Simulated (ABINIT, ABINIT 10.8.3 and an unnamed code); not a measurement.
# Ca2H6Ru (Fm-3m): one GW calculation in two programs

At matched settings, how closely do two programs agree for Ca2H6Ru (Fm-3m)?

Calculated with ABINIT 10.8.3 and the unnamed code; LDA and many-body steps on it, plane waves.

### Step 1. The starting structure

The structure is cubic, space group Fm-3m (No. 225). The conventional cell has a = 7.193 Å, b = 7.193 Å, c = 7.193 Å, α = 90.00°, β = 90.00°, γ = 90.00°. Nearest to Ca lie 12 H at 2.54 Å. Nearest to H lie 1 Ru at 1.71 Å and 4 H at 2.41 Å and 4 Ca at 2.54 Å. Ru has 6 H at 1.71 Å nearest. Farther neighbours are not listed.

Structure file:

```cif
data_structure
_symmetry_space_group_name_H-M 'P 1'
_symmetry_Int_Tables_number 1
_cell_length_a 5.0865
_cell_length_b 5.0865
_cell_length_c 5.0865
_cell_angle_alpha 60.000
_cell_angle_beta 60.000
_cell_angle_gamma 60.000
_cell_volume 93.05
loop_
_atom_site_label
_atom_site_type_symbol
_atom_site_fract_x
_atom_site_fract_y
_atom_site_fract_z
_atom_site_occupancy
Ca1 Ca 0.75000 0.75000 0.75000 1
Ca2 Ca 0.25000 0.25000 0.25000 1
H3 H 0.76290 0.76290 0.23710 1
H4 H 0.23710 0.76290 0.23710 1
H5 H 0.76290 0.23710 0.23710 1
H6 H 0.23710 0.23710 0.76290 1
H7 H 0.76290 0.23710 0.76290 1
H8 H 0.23710 0.76290 0.76290 1
Ru9 Ru 0.00000 0.00000 0.00000 1
```

The cell and positions are those that the Materials Project relaxed with its own functionals (PBE, PBE+U or r2SCAN), kept fixed.

### Step 2. Empty states on the mesh, 2×2×2 mesh, 188 bands

This step: ABINIT 10.8.3; DFT, LDA, plane waves, norm-conserving pseudopotentials.

The sums over transitions need many empty states on a uniform mesh; this step solves for them.

File run.abi:

```
acell 3*1.0 Angstrom
rprim 
  -0.000000000000 3.596686060000 3.596686060000
  3.596686060000 -0.000000000000 3.596686060000
  3.596686060000 3.596686060000 -0.000000000000
ntypat 3
znucl 20 1 44
natom 9
typat 1 1 2 2 2 2 2 2 3
xred 
  0.750000000000 0.750000000000 0.750000000000
  0.250000000000 0.250000000000 0.250000000000
  0.762900690000 0.762900690000 0.237099310000
  0.237099310000 0.762900690000 0.237099310000
  0.762900690000 0.237099310000 0.237099310000
  0.237099310000 0.237099310000 0.762900690000
  0.762900690000 0.237099310000 0.762900690000
  0.237099310000 0.762900690000 0.762900690000
  0.000000000000 0.000000000000 0.000000000000
pp_dirpath "pseudos"
pseudos "Ca.upf, H.upf, Ru.upf"
ecut 40
ngkpt 2 2 2
nshiftk 1
shiftk 0 0 0
kptopt 1
chksymbreak 0
iscf -2
irdden 1
istwfk *1
nband 188
nbdbuf 16
tolwfr 1e-09
nstep 60
prtvol 0
indata_prefix "in"
outdata_prefix "out"
tmpdata_prefix "tmp"
```

The run is started by

```console
> OMP_NUM_THREADS=1 mpirun -n 4 abinit run.abi > log
```

Numbers of over 12 decimals in the logs are rounded to 6 here.

The program printed:

```text
.Version 10.8.3 of ABINIT. v10.8.2 released Aug 2026.

 Symmetries : space group Fm -3 m (#225); Bravais cF (face-center cubic)
[... echo of the input left out ...]
== DATASET  1 ==================================================================
-   mpi_nproc: 4, omp_nthreads: 1 (-1 if OMP is not activated)
-    --> not optimal distribution: autoparal keyword recommended in input file <--

--- !DatasetInfo
iteration_state: {dtset: 1, }
dimensions: {natom: 9, nkpt: 3, mband: 188, nsppol: 1, nspinor: 1, nspden: 1, mpw: 7640, }
cutoff_energies: {ecut:  40.0, pawecutdg:  -1.0, }
[...]
2.70449    2.70449    2.70449    2.73020    2.73020    2.73020    2.75708    2.75708
   2.75708    2.89034    2.89035    2.89039    2.91299    2.91306    2.91310    2.94544
   2.94654    2.94906    2.95587    2.97328
 prteigrs : prtvol=0 or 1, do not print more k-points.

== END DATASET(S) ==============================================================
================================================================================

 -outvars: echo values of variables after computation  --------
            nband         188
             nkpt           3
          spgroup         225
 [... the other variables as echoed above ...]

 Calculation completed.
```

Run time: 72 s. Hardware: 4 MPI ranks of Intel Xeon Platinum 8488C (Sapphire Rapids), shared host; peak memory 0.47 GiB; 4.8 min of CPU time.

Numbers from this step:

```yaml
gap: 2.299 eV
k_of_the_valence_top: 0.5, 0.5, 0
k_of_the_conduction_bottom: 0.5, 0.5, 0
least_direct_gap: 2.299 eV
k_points_computed: 3
lowest_point_of_the_top_converged_band_above_the_valence_top: 69.9969 eV
```

On this mesh the gap is 2.299 eV.

The density comes from a self-consistent run that is not shown.

### Step 3. Screening, 2×2×2 mesh, 82 bands, screening to 114.3 eV

The RPA dielectric matrix is built and inverted for each q.

This step: RPA screening on LDA, plane waves, norm-conserving pseudopotentials.

run.abi, as its differences from that of step 2:

```diff
@@ -27,10 +27,11 @@
 chksymbreak 0
-iscf -2
-irdden 1
 istwfk *1
-nband 188
-nbdbuf 16
-tolwfr 1e-09
-nstep 60
-prtvol 0
+occopt 1
+irdwfk 1
+optdriver 3
+nband 82
+ecuteps 4.2
+inclvkb 2
+awtr 1
+symchi 1
 indata_prefix "in"
```

The program printed:

```text
.Version 10.8.3 of ABINIT. v10.8.2 released Aug 2026.

 Symmetries : space group Fm -3 m (#225); Bravais cF (face-center cubic)
[... echo of the input left out ...]
== DATASET  1 ==================================================================
-   mpi_nproc: 4, omp_nthreads: 1 (-1 if OMP is not activated)

--- !DatasetInfo
iteration_state: {dtset: 1, }
dimensions: {natom: 9, nkpt: 3, mband: 82, nsppol: 1, nspinor: 1, nspden: 1, mpw: 7640, }
cutoff_energies: {ecut:  40.0, pawecutdg:  -1.0, }
electrons: {nelect:   4.20000000E+01, charge:   0.00000000E+00, occopt:   1.00000000E+00, tsmear:   1.00000000E-02, }

 SCREENING: Calculation of the susceptibility and dielectric matrices

 Based on a program developped by R.W. Godby, V. Olevano, G. Onida, and L. Reining.
 Incorporated in ABINIT by V. Olevano, G.-M. Rignanese, and M. Torrent.
.Using double precision arithmetic ; gwpc =  8

[... cell and pseudopotentials left out ...]
--------------------------------------------------------------------------------

 ==== K-mesh for the wavefunctions ====
 Number of points in the irreducible wedge :     3
[... list of points left out ...]
 Together with 48 symmetry operations and time-reversal symmetry
 yields     8 points in the full Brillouin Zone.

 ==== Q-mesh for the screening function ====
 Number of points in the irreducible wedge :     3
[... list of points left out ...]
 Together with 48 symmetry operations and time-reversal symmetry
 yields     8 points in the full Brillouin Zone.

 setmesh: FFT mesh size selected  =    36x   36x   36
          total number of points  =        46656

 vcoul_init : cutoff-mode = AUXILIARY_FUNCTION
 q-points for optical limit:   1
     1)      0.000010    0.000020    0.000030

- screening: taking advantage of time-reversal symmetry
- Maximum band index for partially occupied states nbvw = 21
- Remaining bands to be divided among processors   nbcw = 61
- Number of bands treated by each node ~15

 Number of electrons calculated from density =   42.0000; Expected =   42.0000
 average of density, n =  0.066883
 r_s =    1.5283
 omega_plasma =   24.9467 [eV]

 calculating chi0 at frequencies [eV] :
  1    0.000000E+00    0.000000E+00
  2    0.000000E+00    2.494670E+01

--------------------------------------------------------------------------------
  q-point number  1        q = ( 0.000000, 0.000000, 0.000000) [r.l.u.]
--------------------------------------------------------------------------------
[... chi0 elements left out ...]
 For q-point:  0.000010 0.000020 0.000030
  dielectric constant =   5.0964
  dielectric constant without local fields =   6.1056

  Average fulfillment of the sum rule on Im[epsilon] for q-point    1 :     50.73  [%]
[... wings left out ...]
  q-point number  2        q = ( 0.500000, 0.000000, 0.000000) [r.l.u.]
--------------------------------------------------------------------------------
[... chi0 elements left out ...]
  Average fulfillment of the sum rule on Im[epsilon] for q-point    2 :     58.46  [%]

 [... 1 further q-points ...]
```

Wall time 11 s (4 MPI ranks); peak memory 0.95 GiB; 44 s of CPU time.

Numbers from this step:

```yaml
eps_infinity_with_local_fields_on_this_mesh_along_the_program_s_q_direction: 5.096
the_same_without_local_fields: 6.106
plasma_frequency: 24.95 eV
plane_waves_in_the_screening_matrix: 259
```

Local fields lower ε∞ by 17 %. On a Γ-centred mesh this coarse the value itself is usually too large, while a short band sum pulls it down.

### Step 4. ABINIT, norm-conserving, Godby-Needs plasmon pole

The self-energy is evaluated for the states that the input lists, and the levels follow from it, in one-shot runs by the linearised quasiparticle equation.

This step: G0W0 on LDA, plane waves, norm-conserving pseudopotentials.

run.abi, as its differences from that of step 3:

```diff
@@ -30,8 +30,17 @@
 irdwfk 1
-optdriver 3
+optdriver 4
 nband 82
+gwcalctyp 0
+ecutsigx 40
+symsigma 1
+nkptgw 2
+kptgw 
+  0.5000000000 0.5000000000 0.0000000000
+  0.0000000000 0.0000000000 0.0000000000
+bdgw 
+  20 23
+  19 23
 ecuteps 4.2
-inclvkb 2
-awtr 1
-symchi 1
+irdscr 1
+ppmodel 1
 indata_prefix "in"
```

The program printed:

```text
.Version 10.8.3 of ABINIT. v10.8.2 released Aug 2026.

 Symmetries : space group Fm -3 m (#225); Bravais cF (face-center cubic)
[... echo of the input left out ...]
== DATASET  1 ==================================================================
-   mpi_nproc: 4, omp_nthreads: 1 (-1 if OMP is not activated)

--- !DatasetInfo
iteration_state: {dtset: 1, }
dimensions: {natom: 9, nkpt: 3, mband: 82, nsppol: 1, nspinor: 1, nspden: 1, mpw: 7640, }
cutoff_energies: {ecut:  40.0, pawecutdg:  -1.0, }
electrons: {nelect:   4.20000000E+01, charge:   0.00000000E+00, occopt:   1.00000000E+00, tsmear:   1.00000000E-02, }

 SIGMA: Calculation of the GW corrections

 Based on a program developped by R.W. Godby, V. Olevano, G. Onida, and L. Reining.
 Incorporated in ABINIT by V. Olevano, G.-M. Rignanese, and M. Torrent.
.Using double precision arithmetic ; gwpc =  8

[... cell and pseudopotentials left out ...]
--------------------------------------------------------------------------------

 ==== K-mesh for the wavefunctions ====
 Number of points in the irreducible wedge :     3
[... list of points left out ...]
 Together with 48 symmetry operations and time-reversal symmetry
 yields     8 points in the full Brillouin Zone.

 ==== Q-mesh for screening function ====
 Number of points in the irreducible wedge :     3
[... list of points left out ...]
 Together with 48 symmetry operations and time-reversal symmetry
 yields     8 points in the full Brillouin Zone.

 vcoul_init : cutoff-mode = AUXILIARY_FUNCTION
 q-points for optical limit:   1
     1)      0.000010    0.000020    0.000030
 setmesh: FFT mesh size selected  =    60x   60x   60
          total number of points  =       216000

 Number of electrons calculated from density =   42.0000; Expected =   42.0000
 average of density, n =  0.066883
 r_s =    1.5283
 omega_plasma =   24.9467 [eV]

 === KS Band Gaps ===
  >>>> For spin  1
   Minimum direct gap =   2.2995 [eV], located at k-point      :   0.5000  0.5000  0.0000
   Fundamental gap    =   2.2995 [eV], Top of valence bands at :   0.5000  0.5000  0.0000
                                       Bottom of conduction at :   0.5000  0.5000  0.0000
 SIGMA fundamental parameters:
 PLASMON POLE MODEL  1
 number of plane-waves for SigmaX                 7631
 number of plane-waves for SigmaC and W            259
 number of plane-waves for wavefunctions          7631
 number of bands                                    82
 number of independent spin polarizations            1
 number of spinorial components                      1
 number of k-points in IBZ                           3
 number of q-points in IBZ                           3
 number of symmetry operations                      48
 number of k-points in BZ                            8
 number of q-points in BZ                            8
 number of frequencies for dSigma/dE                 9
 frequency step for dSigma/dE [eV]                0.25
 number of omega for Sigma on real axis              0
 max omega for Sigma on real axis  [eV]           0.00
 zcut for avoiding poles [eV]                     0.10

 EPSILON^-1 parameters (SCR file):
 dimension of the eps^-1 matrix on file            259
 dimension of the eps^-1 matrix used               259
 number of plane-waves for wavefunctions          7631
 number of bands                                    82
 number of q-points in IBZ                           3
 number of frequencies                               2
 number of real frequencies                          1
 number of imag frequencies                          1

 matrix elements of self-energy operator (all in [eV])

 Perturbative Calculation

--- !SelfEnergy_ee
iteration_state: {dtset: 1, }
kpoint     : [   0.500,    0.500,    0.000, ]
spin       : 1
KS_gap     :    2.300
QP_gap     :    3.533
Delta_QP_KS:    1.233
data: !SigmaeeData |
     Band     E0 <VxcDFT>   SigX SigC(E0)      Z dSigC/dE  Sig(E)    E-E0       E
       20   4.296 -18.712 -21.911   3.869   0.781  -0.281 -18.189   0.523   4.819
       21   4.296 -18.712 -21.911   3.869   0.781  -0.281 -18.189   0.523   4.819
       22   6.595 -15.238 -10.103  -2.984   0.816  -0.225 -13.482   1.756   8.351
       23   7.882 -12.575  -6.177  -3.826   0.826  -0.210 -10.449   2.126  10.008

--- !SelfEnergy_ee
iteration_state: {dtset: 1, }
kpoint     : [   0.000,    0.000,    0.000, ]
spin       : 1
KS_gap     :    4.198
QP_gap     :    6.061
Delta_QP_KS:    1.863
data: !SigmaeeData |
     Band     E0 <VxcDFT>   SigX SigC(E0)      Z dSigC/dE  Sig(E)    E-E0       E
       19   4.169 -18.325 -21.631   3.853   0.781  -0.281 -17.898   0.427   4.596
       20   4.169 -18.325 -21.631   3.853   0.781  -0.281 -17.898   0.427   4.596
       21   4.169 -18.325 -21.631   3.853   0.781  -0.281 -17.898   0.427   4.596
       22   8.367 -15.564  -8.951  -3.790   0.811  -0.233 -13.275   2.290  10.656
       23   8.367 -15.564  -8.951  -3.790   0.811  -0.233 -13.275   2.290  10.656

== END DATASET(S) ==============================================================
================================================================================

 -outvars: echo values of variables after computation  --------
           etotal      0.0000000000E+00
            nband          82
             nkpt           3
          spgroup         225
 [... the other variables as echoed above ...]

 Calculation completed.
```

Elapsed: 6.3 s, on 4 MPI ranks; peak memory 0.96 GiB; 24 s of CPU time.

Numbers from this step:

* G0W0 gap on the points computed: 3.532 eV
* starting gap on the mesh: 2.299 eV
* k of the valence top: 0.5, 0.5, 0
* k of the conduction bottom: 0.5, 0.5, 0
* Z at the valence top: 0.781
* Z at the conduction bottom: 0.816
* least direct G0W0 gap on the computed points: 3.532 eV

The gap on the mesh goes from 2.30 eV to 3.53 eV, a correction of +1.23 eV.

### Step 5. Screening, 2×2×2 mesh, 82 bands, screening to 114.3 eV

This step: RPA screening on LDA, plane waves, norm-conserving pseudopotentials.

run.abi, as its differences from that of step 4:

```diff
@@ -30,17 +30,14 @@
 irdwfk 1
-optdriver 4
+optdriver 3
 nband 82
-gwcalctyp 0
-ecutsigx 40
-symsigma 1
-nkptgw 2
-kptgw 
-  0.5000000000 0.5000000000 0.0000000000
-  0.0000000000 0.0000000000 0.0000000000
-bdgw 
-  20 23
-  19 23
 ecuteps 4.2
-irdscr 1
-ppmodel 1
+inclvkb 2
+awtr 1
+symchi 1
+gwcalctyp 2
+nfreqre 16
+freqremax 40 eV
+nfreqim 8
+spmeth 1
+nomegasf 120
 indata_prefix "in"
```

The program printed:

```text
.Version 10.8.3 of ABINIT. v10.8.2 released Aug 2026.

 Symmetries : space group Fm -3 m (#225); Bravais cF (face-center cubic)
[... echo of the input left out ...]
== DATASET  1 ==================================================================
-   mpi_nproc: 4, omp_nthreads: 1 (-1 if OMP is not activated)

--- !DatasetInfo
iteration_state: {dtset: 1, }
dimensions: {natom: 9, nkpt: 3, mband: 82, nsppol: 1, nspinor: 1, nspden: 1, mpw: 7640, }
cutoff_energies: {ecut:  40.0, pawecutdg:  -1.0, }
electrons: {nelect:   4.20000000E+01, charge:   0.00000000E+00, occopt:   1.00000000E+00, tsmear:   1.00000000E-02, }

 SCREENING: Calculation of the susceptibility and dielectric matrices

 Based on a program developped by R.W. Godby, V. Olevano, G. Onida, and L. Reining.
 Incorporated in ABINIT by V. Olevano, G.-M. Rignanese, and M. Torrent.
.Using double precision arithmetic ; gwpc =  8

[... cell and pseudopotentials left out ...]
--------------------------------------------------------------------------------

 ==== K-mesh for the wavefunctions ====
 Number of points in the irreducible wedge :     3
[... list of points left out ...]
 Together with 48 symmetry operations and time-reversal symmetry
 yields     8 points in the full Brillouin Zone.

 ==== Q-mesh for the screening function ====
 Number of points in the irreducible wedge :     3
[... list of points left out ...]
 Together with 48 symmetry operations and time-reversal symmetry
 yields     8 points in the full Brillouin Zone.

 setmesh: FFT mesh size selected  =    36x   36x   36
          total number of points  =        46656

 vcoul_init : cutoff-mode = AUXILIARY_FUNCTION
 q-points for optical limit:   1
     1)      0.000010    0.000020    0.000030

- screening: taking advantage of time-reversal symmetry
- Maximum band index for partially occupied states nbvw = 21
- Remaining bands to be divided among processors   nbcw = 61
- Number of bands treated by each node ~15

 Number of electrons calculated from density =   42.0000; Expected =   42.0000
 average of density, n =  0.066883
 r_s =    1.5283
 omega_plasma =   24.9467 [eV]

 calculating chi0 at frequencies [eV] :
  1    0.000000E+00    0.000000E+00
  2    2.666667E+00    0.000000E+00
  3    5.333333E+00    0.000000E+00
[...]
23    0.000000E+00    6.353491E+01
 24    0.000000E+00    8.945784E+01

--------------------------------------------------------------------------------
  q-point number  1        q = ( 0.000000, 0.000000, 0.000000) [r.l.u.]
--------------------------------------------------------------------------------
[... chi0 elements left out ...]
  [... further frequencies ...]

 No. of calculated frequencies >  15, stop printing
 For q-point:  0.000010 0.000020 0.000030
  dielectric constant =   5.1291
  dielectric constant without local fields =   6.1506

  Average fulfillment of the sum rule on Im[epsilon] for q-point    1 :     50.73  [%]
[... wings left out ...]
  q-point number  2        q = ( 0.500000, 0.000000, 0.000000) [r.l.u.]
--------------------------------------------------------------------------------
[... chi0 elements left out ...]
  [... further frequencies ...]

 No. of calculated frequencies >  15, stop printing
  Average fulfillment of the sum rule on Im[epsilon] for q-point    2 :     58.46  [%]

 [... 1 further q-points ...]
```

Run time: 13 s. Hardware: 4 MPI ranks; peak memory 1.5 GiB.

Numbers from this step:

| Property | Result |
| --- | --- |
| ε∞ with local fields, on this mesh, along the program's q direction | 5.129 |
| the same without local fields | 6.151 |
| plasma frequency | 24.95 eV |
| plane waves in the screening matrix | 259 |

[end of part 1 of 3]

[Paths, hosts, dates, memory and timing lines, banners, echoed tables and standing remarks are left out of the program output.]

[Logs are printed without paths, hosts, clocks, repeated set-up lines and the standing remarks that a program may print on its own settings, such as how far it seeks lower states.]

[Runs of the session that timed out or met a known fault of the program may be left out.]

[Hosts, paths, dates, database ids (printed as entryN), source tags and the programs' standing remarks are cut or masked in the printed files.]

[G0W0 gaps are taken among the corrected bands and points alone; a level outside them can change the order at an edge.]

[Where the unnamed code stands beside ABINIT at settings called matched, ABINIT's density can come from a denser mesh and the files from another edition; pairs whose starting gaps differed by over 0.03 eV were left out, so agreement reads better than it is.]
